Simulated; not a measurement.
# AlN under uniaxial strain along [110], part 2 of 3

How do the gap, the valleys and the masses of AlN change under stress along [110]? The cell was relaxed beforehand at this level; its volume lies 2.4 % under that of the starting entry.

DFT r2SCAN, scalar-relativistic, plane waves, PAW; PAW set soft_1.

So far, gap on the ground-state mesh (eV): step 2 (tighter thresholds) 5.52; step 4 (band edges, strain +0 %) 5.52; step 6 (band edges, strain -0.5 %) 5.52; step 8 (band edges, strain +0.5 %) 5.40.

## 10. Band edges, strain -1 %

Input file input.yaml:

```yaml
crystal:
  lattice:
    - [-0.0087075313, 2.0068130302, 2.0271837749]
    - [2.0068130302, -0.0087075313, 2.0271837749]
    - [1.9981054989, 1.9981054989, 0.0]
  atoms:
    - { symbol: Al, position: [0.5, 0.5, 0.5] }
    - { symbol: "N", position: [0.0, 0.0, 0.0] }
kpoints:
  mp_grid: { grid: [8, 8, 8] }
hamiltonian:
  xc: r2scan
  pseudopotentials: { kind: paw, paw: { folder: soft_1 } }
scf:
  occupations: { method: gaussian, width: 0.01 }
  n_extra_bands: 8
output:
  eigenvalues: true
  eigenstates:
    kpoints:
      - [0.0, 0.5, 0.5]
      - [-1.1087e-05, 0.502555154, 0.502544067]
      - [0.002555154, 0.499988913, 0.502544067]
      - [0.002581091, 0.502581091, 0.5]
      - [0.001798927, 0.501798927, 0.503597854]
      - [-0.001814606, 0.501814606, 0.5]
      - [0.001817267, 0.503631873, 0.501798927]
      - [-0.001832946, 0.49998166, 0.501798927]
      [... 151 more points cut here ...]
basis:
  ecutwfc: 600.0
checkpoint:
  read: start.run
  write: ck
  compress: false
  write_wavefunctions: false
  write_every: 100000
```

The run is started by

```
$ dft run input.yaml --threads 4 --pin off --max-ram 9216MiB --backend cpu --events-out ev --progress --plain --runs-dir out
```

Numbers of over 12 decimals in the logs are rounded to 6 here.

The program printed:

```text
[...]
Crystal: 2 atoms, lattice volume = 16.328 Å³
Basis set: ecut = 600 eV, 537 PW (Γ), exchange–correlation on 96×96×96 points (64 copies of the dense FFT grid, shifted against one another)
Bands: 12, of which v1, the nominal top of the filled ones, is band 4 counted from 1 (3 counted from 0)
Symmetry: 8 space group operations
[...]
k-points: 95 of 512
[...]
Fermi energy:    14.005097 eV
[...]
--- Band table (eV; the first three rows and the last of 95) ---
  k-point 0: bands = [-7.2980, 11.1105, 11.2377, 11.2468, 17.8336, 24.0510, 24.0542, 24.3308, ... 4 higher]
  k-point 1: bands = [-6.9690, 9.7177, 10.9181, 11.0304, 18.6819, 23.1583, 24.5419, 24.5920, ... 4 higher]
  k-point 2: bands = [-6.0372, 6.7783, 10.4991, 10.5678, 18.9379, 23.5156, 24.3737, 24.5237, ... 4 higher]
  k-point 94: bands = [-3.0987, 3.5535, 8.2331, 8.4221, 16.8086, 17.2974, 26.6532, 30.1455, ... 4 higher]
[key lines of the parts left out:]
SCF converged after 2 iterations
Free energy (F): -928.154094 eV
```

It took 1 s on 4 threads of Arm Neoverse V2, shared host; peak memory 0.26 GiB; 3.5 s of CPU time.

Principal masses from central differences at 0.008 and 0.03 1/Å; none where several bands meet, where no mass tensor could be fitted or where the gap at the point is too small for a parabola; none for the valence maximum, since another band lies close below it and the curvature changes within a few kT or between the two step lengths. Band extrema:

| band | point | k1 | k2 | k3 | valleys in the zone | degeneracy | E - E_VBM (eV) | direct gap there (eV) | m1 (m_e) | m2 (m_e) | m3 (m_e) | DOS mass of one valley (m_e) | conductivity mass (m_e) | non-parabolicity (1/eV) |
| --- | --- | --- | --- | --- | --- | --- | --- | --- | --- | --- | --- | --- | --- | --- |
| conduction | X | 0 | 0.5 | 0.5 | 2 | 1 | 5.517 | 8.446 | 0.34 | 0.343 | 0.567 | 0.405 | 0.394 | - |
| conduction | X | 0.5 | 0.5 | 0 | 1 | 1 | 5.562 | 8.386 | 0.217 | 0.608 | 0.668 | 0.445 | 0.387 | - |
| valence | Γ | 0 | 0 | 0 | 1 | 1 | 0 | 6.587 | - | - | - | - | - | - |

The gap is 5.517 eV, -8 meV against the first member of the series.

## 11. Cell, strain +1 %

The cell differs from the one that the last finished run ended in (c 2.826 → 2.883 Å, α 60.3 → 59.7°, β 60.3 → 59.7°; other edges change by under 0.2 %).

input.yaml, the sections that differ from step 10:

```yaml
crystal:
  lattice:
    - [0.0086100335, 2.029861233, 2.0094302386]
    - [2.029861233, 0.0086100335, 2.0094302386]
    - [2.0384712665, 2.0384712665, 0.0]
  atoms:
    - { symbol: Al, position: [0.5, 0.5, 0.5] }
    - { symbol: "N", position: [0.0, 0.0, 0.0] }
scf:
  occupations: { method: gaussian, width: 0.02 }
output:
  forces: true
  stress: true
  eigenvalues: true
# kpoints, hamiltonian, basis: as in step 10
# checkpoint: removed
```

The program printed:

```text
[...]
Crystal: 2 atoms, lattice volume = 16.559 Å³
Basis set: ecut = 600 eV, 537 PW (Γ), exchange–correlation on 96×96×96 points (64 copies of the dense FFT grid, shifted against one another)
Bands: 8, of which v1, the nominal top of the filled ones, is band 4 counted from 1 (3 counted from 0)
Symmetry: 8 space group operations
[...]
k-points: 95 of 512
[...]
Free energy (F): -928.154248 eV
[...]
Internal energy: -928.154248 eV  (E = F + TS)
E sigma→0 (E₀):  -928.154248 eV
Fermi energy:    13.719426 eV
[...]
--- Stress (GPa, compression-positive) ---
       -2.796027      -2.800607       0.000000
       -2.800607      -2.796027      -0.000000
        0.000000      -0.000000       0.001025
  P = ⅓ Tr σ = -1.8637 GPa (-18.637 kbar)
--- Band table (eV; the first three rows and the last of 95) ---
[...]
[key lines of the parts left out:]
SCF converged after 7 iterations
```

Wall time 0.74 s (4 threads); peak memory 0.28 GiB; 2.5 s of CPU time.

With a free strain of +0.15 % and -0.44 %, built into this cell, the stress on the free axes is gone.

## 12. Band edges, strain +1 %

input.yaml, the sections that differ from step 11:

```yaml
scf:
  occupations: { method: gaussian, width: 0.01 }
  n_extra_bands: 8
output:
  eigenvalues: true
  eigenstates:
    kpoints:
      - [0.0, 0.5, 0.5]
      - [1.0963e-05, 0.5025845, 0.502595462]
      - [0.0025845, 0.500010963, 0.502595462]
      - [0.002558486, 0.502558486, 0.5]
      - [0.001835269, 0.501835269, 0.503670538]
      - [-0.001819765, 0.501819765, 0.5]
      - [0.001816875, 0.50363664, 0.501835269]
      - [-0.001801371, 0.500018394, 0.501835269]
      [... 151 more points cut here ...]
checkpoint:
  read: start.run
  write: ck
  compress: false
  write_wavefunctions: false
  write_every: 100000
# crystal, kpoints, hamiltonian, basis: as in step 11
```

The program printed:

```text
[...]
Crystal: 2 atoms, lattice volume = 16.559 Å³
Basis set: ecut = 600 eV, 537 PW (Γ), exchange–correlation on 96×96×96 points (64 copies of the dense FFT grid, shifted against one another)
Bands: 12, of which v1, the nominal top of the filled ones, is band 4 counted from 1 (3 counted from 0)
Symmetry: 8 space group operations
[...]
k-points: 95 of 512
[...]
Fermi energy:    13.719417 eV
[...]
--- Band table (eV; the first three rows and the last of 95) ---
  k-point 0: bands = [-7.3685, 10.9477, 10.9658, 11.0836, 17.4242, 23.7191, 23.9815, 23.9954, ... 4 higher]
  k-point 1: bands = [-7.0481, 9.4327, 10.7704, 10.8796, 18.3233, 22.7866, 24.3805, 24.4198, ... 4 higher]
  k-point 2: bands = [-6.1416, 6.5213, 10.3694, 10.4359, 18.7046, 23.0850, 24.1870, 24.3382, ... 4 higher]
  k-point 94: bands = [-3.1327, 3.5093, 7.9723, 8.1527, 16.3552, 16.9737, 26.4473, 29.5684, ... 4 higher]
[key lines of the parts left out:]
SCF converged after 2 iterations
Free energy (F): -928.154248 eV
```

Elapsed: 1 s, on 4 threads; peak memory 0.25 GiB; 3.5 s of CPU time.

Principal masses from central differences at 0.008 and 0.03 1/Å; none where several bands meet, where no mass tensor could be fitted or where the gap at the point is too small for a parabola. Band extrema:

| band | point | k1 | k2 | k3 | valleys in the zone | degeneracy | E - E_VBM (eV) | direct gap there (eV) | m1 (m_e) | m2 (m_e) | m3 (m_e) | DOS mass of one valley (m_e) | conductivity mass (m_e) | non-parabolicity (1/eV) |
| --- | --- | --- | --- | --- | --- | --- | --- | --- | --- | --- | --- | --- | --- | --- |
| conduction | X | 0 | 0.5 | 0.5 | 2 | 1 | 5.402 | 8.279 | 0.336 | 0.339 | 0.575 | 0.403 | 0.391 | - |
| conduction | X | 0.5 | 0.5 | 0 | 1 | 1 | 5.272 | 8.203 | 0.241 | 0.543 | 0.573 | 0.421 | 0.387 | - |
| valence | Γ | 0 | 0 | 0 | 1 | 1 | 0 | 6.341 | 0.254 | 0.924 | 4.88 | 1.05 | 0.574 | - |

The gap is 5.272 eV, -253 meV against the first member of the series.

## 13. Cell, strain -1.5 %

The cell differs from the one that the last finished run ended in (c 2.883 → 2.811 Å, α 59.7 → 60.5°, β 59.7 → 60.5°; other edges change by under 0.2 %).

input.yaml, the sections that differ from step 12:

```yaml
crystal:
  lattice:
    - [-0.013116553, 2.0011306099, 2.0316714035]
    - [2.0011306099, -0.013116553, 2.0316714035]
    - [1.988014057, 1.988014057, 0.0]
  atoms:
    - { symbol: Al, position: [0.5, 0.5, 0.5] }
    - { symbol: "N", position: [0.0, 0.0, 0.0] }
scf:
  occupations: { method: gaussian, width: 0.02 }
output:
  forces: true
  stress: true
  eigenvalues: true
# kpoints, hamiltonian, basis: as in step 12
# checkpoint: removed
```

The program printed:

```text
[...]
Crystal: 2 atoms, lattice volume = 16.271 Å³
Basis set: ecut = 600 eV, 533 PW (Γ), exchange–correlation on 96×96×96 points (64 copies of the dense FFT grid, shifted against one another)
Bands: 8, of which v1, the nominal top of the filled ones, is band 4 counted from 1 (3 counted from 0)
Symmetry: 8 space group operations
[...]
k-points: 95 of 512
[...]
Free energy (F): -928.150164 eV
[...]
Internal energy: -928.150164 eV  (E = F + TS)
E sigma→0 (E₀):  -928.150164 eV
Fermi energy:    14.076692 eV
[...]
--- Stress (GPa, compression-positive) ---
        4.620031       4.620581       0.000000
        4.620581       4.620031       0.000000
        0.000000       0.000000       0.001844
  P = ⅓ Tr σ = 3.0806 GPa (30.806 kbar)
--- Band table (eV; the first three rows and the last of 95) ---
[...]
[key lines of the parts left out:]
SCF converged after 7 iterations
```

Run time: 0.74 s. Hardware: 4 threads; peak memory 0.3 GiB; 2.5 s of CPU time.

With a free strain of -0.20 % and +0.66 %, built into this cell, the stress on the free axes is gone.

## 14. Band edges, strain -1.5 %

input.yaml, the sections that differ from step 13:

```yaml
scf:
  occupations: { method: gaussian, width: 0.01 }
  n_extra_bands: 8
output:
  eigenvalues: true
  eigenstates:
    kpoints:
      - [0.0, 0.5, 0.5]
      - [-1.6701e-05, 0.502547919, 0.502531218]
      - [0.002547919, 0.499983299, 0.502531218]
      - [0.002586804, 0.502586804, 0.5]
      - [0.001789841, 0.501789841, 0.503579683]
      - [-0.00181346, 0.50181346, 0.5]
      - [0.001817338, 0.503630797, 0.501789841]
      - [-0.001840956, 0.499972504, 0.501789841]
      [... 151 more points cut here ...]
checkpoint:
  read: start.run
  write: ck
  compress: false
  write_wavefunctions: false
  write_every: 100000
# crystal, kpoints, hamiltonian, basis: as in step 13
```

The program printed:

```text
[...]
Crystal: 2 atoms, lattice volume = 16.271 Å³
Basis set: ecut = 600 eV, 533 PW (Γ), exchange–correlation on 96×96×96 points (64 copies of the dense FFT grid, shifted against one another)
Bands: 12, of which v1, the nominal top of the filled ones, is band 4 counted from 1 (3 counted from 0)
Symmetry: 8 space group operations
[...]
k-points: 95 of 512
[...]
Fermi energy:    14.076691 eV
[...]
--- Band table (eV; the first three rows and the last of 95) ---
  k-point 0: bands = [-7.2805, 11.1148, 11.3094, 11.3194, 17.9288, 24.0700, 24.0702, 24.4911, ... 4 higher]
  k-point 1: bands = [-6.9493, 9.7907, 10.9254, 11.0950, 18.7633, 23.2533, 24.5689, 24.6484, ... 4 higher]
  k-point 2: bands = [-6.0109, 6.8442, 10.5129, 10.6168, 18.9921, 23.6206, 24.3813, 24.6055, ... 4 higher]
  k-point 94: bands = [-3.0921, 3.5644, 8.2511, 8.5384, 16.8659, 17.4395, 26.7037, 30.2692, ... 4 higher]
[key lines of the parts left out:]
SCF converged after 2 iterations
Free energy (F): -928.150164 eV
```

Wall time 1 s (4 threads); peak memory 0.27 GiB.

Principal masses from central differences at 0.008 and 0.03 1/Å; none where several bands meet, where no mass tensor could be fitted or where the gap at the point is too small for a parabola; none for the valence maximum, since another band lies close below it and the curvature changes within a few kT or between the two step lengths. Band extrema:

| band | point | k1 | k2 | k3 | valleys in the zone | degeneracy | E - E_VBM (eV) | direct gap there (eV) | m1 (m_e) | m2 (m_e) | m3 (m_e) | DOS mass of one valley (m_e) | conductivity mass (m_e) | non-parabolicity (1/eV) |
| --- | --- | --- | --- | --- | --- | --- | --- | --- | --- | --- | --- | --- | --- | --- |
| conduction | X | 0 | 0.5 | 0.5 | 2 | 1 | 5.515 | 8.454 | 0.341 | 0.345 | 0.565 | 0.405 | 0.395 | - |
| conduction | X | 0.5 | 0.5 | 0 | 1 | 1 | 5.546 | 8.327 | 0.194 | 0.641 | 0.874 | 0.477 | 0.382 | - |
| valence | Γ | 0 | 0 | 0 | 1 | 1 | 0 | 6.609 | - | - | - | - | - | - |

The gap is 5.515 eV, -10 meV against the first member of the series.

## 15. Cell, strain +1.5 %

The cell differs from the one that the last finished run ended in (c 2.811 → 2.897 Å, α 60.5 → 59.5°, β 60.5 → 59.5°; other edges change by under 0.2 %).

input.yaml, the sections that differ from step 14:

```yaml
crystal:
  lattice:
    - [0.0128773085, 2.0356853999, 2.0050736187]
    - [2.0356853999, 0.0128773085, 2.0050736187]
    - [2.0485627084, 2.0485627084, 0.0]
  atoms:
    - { symbol: Al, position: [0.5, 0.5, 0.5] }
    - { symbol: "N", position: [0.0, 0.0, 0.0] }
scf:
  occupations: { method: gaussian, width: 0.02 }
output:
  forces: true
  stress: true
  eigenvalues: true
# kpoints, hamiltonian, basis: as in step 14
# checkpoint: removed
```

The program printed:

```text
[...]
Crystal: 2 atoms, lattice volume = 16.617 Å³
Basis set: ecut = 600 eV, 537 PW (Γ), exchange–correlation on 96×96×96 points (64 copies of the dense FFT grid, shifted against one another)
Bands: 8, of which v1, the nominal top of the filled ones, is band 4 counted from 1 (3 counted from 0)
Symmetry: 8 space group operations
[...]
k-points: 95 of 512
[...]
Free energy (F): -928.150710 eV
[...]
Internal energy: -928.150710 eV  (E = F + TS)
E sigma→0 (E₀):  -928.150710 eV
Fermi energy:    13.640852 eV
[...]
--- Stress (GPa, compression-positive) ---
       -4.107694      -4.121270      -0.000000
       -4.121270      -4.107694      -0.000000
       -0.000000      -0.000000       0.000968
  P = ⅓ Tr σ = -2.7381 GPa (-27.381 kbar)
--- Band table (eV; the first three rows and the last of 95) ---
[...]
[key lines of the parts left out:]
SCF converged after 7 iterations
```

Wall time 0.73 s (4 threads); peak memory 0.28 GiB.

With a free strain of +0.22 % and -0.66 %, built into this cell, the stress on the free axes is gone.

## 16. Band edges, strain +1.5 %

input.yaml, the sections that differ from step 15:

```yaml
scf:
  occupations: { method: gaussian, width: 0.01 }
  n_extra_bands: 8
output:
  eigenvalues: true
  eigenstates:
    kpoints:
      - [0.0, 0.5, 0.5]
      - [1.6396e-05, 0.502591915, 0.502608311]
      - [0.002591915, 0.500016396, 0.502608311]
      - [0.002552939, 0.502552939, 0.5]
      - [0.001844354, 0.501844354, 0.503688709]
      - [-0.001821167, 0.501821167, 0.5]
      - [0.001816794, 0.503637961, 0.501844354]
      - [-0.001793607, 0.50002756, 0.501844354]
      [... 151 more points cut here ...]
checkpoint:
  read: start.run
  write: ck
  compress: false
  write_wavefunctions: false
  write_every: 100000
# crystal, kpoints, hamiltonian, basis: as in step 15
```

The program printed:

```text
[...]
Crystal: 2 atoms, lattice volume = 16.617 Å³
Basis set: ecut = 600 eV, 537 PW (Γ), exchange–correlation on 96×96×96 points (64 copies of the dense FFT grid, shifted against one another)
Bands: 12, of which v1, the nominal top of the filled ones, is band 4 counted from 1 (3 counted from 0)
Symmetry: 8 space group operations
[...]
k-points: 95 of 512
[...]
Fermi energy:    13.640845 eV
[...]
--- Band table (eV; the first three rows and the last of 95) ---
  k-point 0: bands = [-7.3864, 10.8710, 10.9011, 11.0745, 17.3158, 23.5731, 23.9615, 23.9858, ... 4 higher]
  k-point 1: bands = [-7.0680, 9.3628, 10.7052, 10.8677, 18.2263, 22.6958, 24.3309, 24.3861, ... 4 higher]
  k-point 2: bands = [-6.1676, 6.4584, 10.3192, 10.4182, 18.6419, 22.9756, 24.1012, 24.3277, ... 4 higher]
  k-point 94: bands = [-3.1432, 3.4980, 7.8635, 8.1310, 16.2072, 16.9328, 26.3947, 29.4064, ... 4 higher]
[key lines of the parts left out:]
SCF converged after 2 iterations
Free energy (F): -928.150710 eV
```

The job ended after 1 s (4 threads; peak memory 0.26 GiB; 3.5 s of CPU time).

Principal masses from central differences at 0.008 and 0.03 1/Å; none where several bands meet, where no mass tensor could be fitted or where the gap at the point is too small for a parabola. Band extrema:

| band | point | k1 | k2 | k3 | valleys in the zone | degeneracy | E - E_VBM (eV) | direct gap there (eV) | m1 (m_e) | m2 (m_e) | m3 (m_e) | DOS mass of one valley (m_e) | conductivity mass (m_e) | non-parabolicity (1/eV) |
| --- | --- | --- | --- | --- | --- | --- | --- | --- | --- | --- | --- | --- | --- | --- |
| conduction | X | 0 | 0.5 | 0.5 | 2 | 1 | 5.342 | 8.205 | 0.334 | 0.338 | 0.577 | 0.402 | 0.39 | - |
| conduction | X | 0.5 | 0.5 | 0 | 1 | 1 | 5.133 | 8.076 | 0.223 | 0.576 | 0.639 | 0.434 | 0.385 | - |
| valence | Γ | 0 | 0 | 0 | 1 | 1 | 0 | 6.241 | 0.253 | 0.914 | 4.62 | 1.02 | 0.57 | - |

The gap is 5.133 eV, -392 meV against the first member of the series.

## 17. Cell, strain -2 %

The cell differs from the one that the last finished run ended in (a 2.857 → 2.851 Å, b 2.857 → 2.851 Å, c 2.897 → 2.797 Å, α 59.5 → 60.6°, β 59.5 → 60.6°).

input.yaml, the sections that differ from step 16:

```yaml
crystal:
  lattice:
    - [-0.0175657571, 1.9954883722, 2.0361692811]
    - [1.9954883722, -0.0175657571, 2.0361692811]
    - [1.977922615, 1.977922615, 0.0]
  atoms:
    - { symbol: Al, position: [0.5, 0.5, 0.5] }
    - { symbol: "N", position: [0.0, 0.0, 0.0] }
scf:
  occupations: { method: gaussian, width: 0.02 }
output:
  forces: true
  stress: true
  eigenvalues: true
# kpoints, hamiltonian, basis: as in step 16
# checkpoint: removed
```

The program printed:

```text
[...]
Crystal: 2 atoms, lattice volume = 16.215 Å³
Basis set: ecut = 600 eV, 533 PW (Γ), exchange–correlation on 96×96×96 points (64 copies of the dense FFT grid, shifted against one another)
Bands: 8, of which v1, the nominal top of the filled ones, is band 4 counted from 1 (3 counted from 0)
Symmetry: 8 space group operations
[...]
k-points: 95 of 512
[...]
Free energy (F): -928.144545 eV
[...]
Internal energy: -928.144545 eV  (E = F + TS)
E sigma→0 (E₀):  -928.144545 eV
Fermi energy:    14.147970 eV
[...]
--- Stress (GPa, compression-positive) ---
        6.279947       6.285425      -0.000000
        6.285425       6.279947      -0.000000
       -0.000000      -0.000000       0.003917
  P = ⅓ Tr σ = 4.1879 GPa (41.879 kbar)
--- Band table (eV; the first three rows and the last of 95) ---
[...]
[key lines of the parts left out:]
SCF converged after 7 iterations
```

The job ended after 0.73 s (4 threads; peak memory 0.29 GiB; 2.5 s of CPU time).

With a free strain of -0.26 % and +0.89 %, built into this cell, the stress on the free axes is gone.

(Continued in part 3 of 3.)

[Launcher and loader lines and one remark on files are left out of these logs.]

[Logs are printed without paths, hosts, clocks, repeated set-up lines and the standing remarks that a program may print on its own settings, such as how far it seeks lower states.]

[Hosts, paths, dates, database ids (printed as entryN), source tags and the programs' standing remarks are cut or masked in the printed files.]
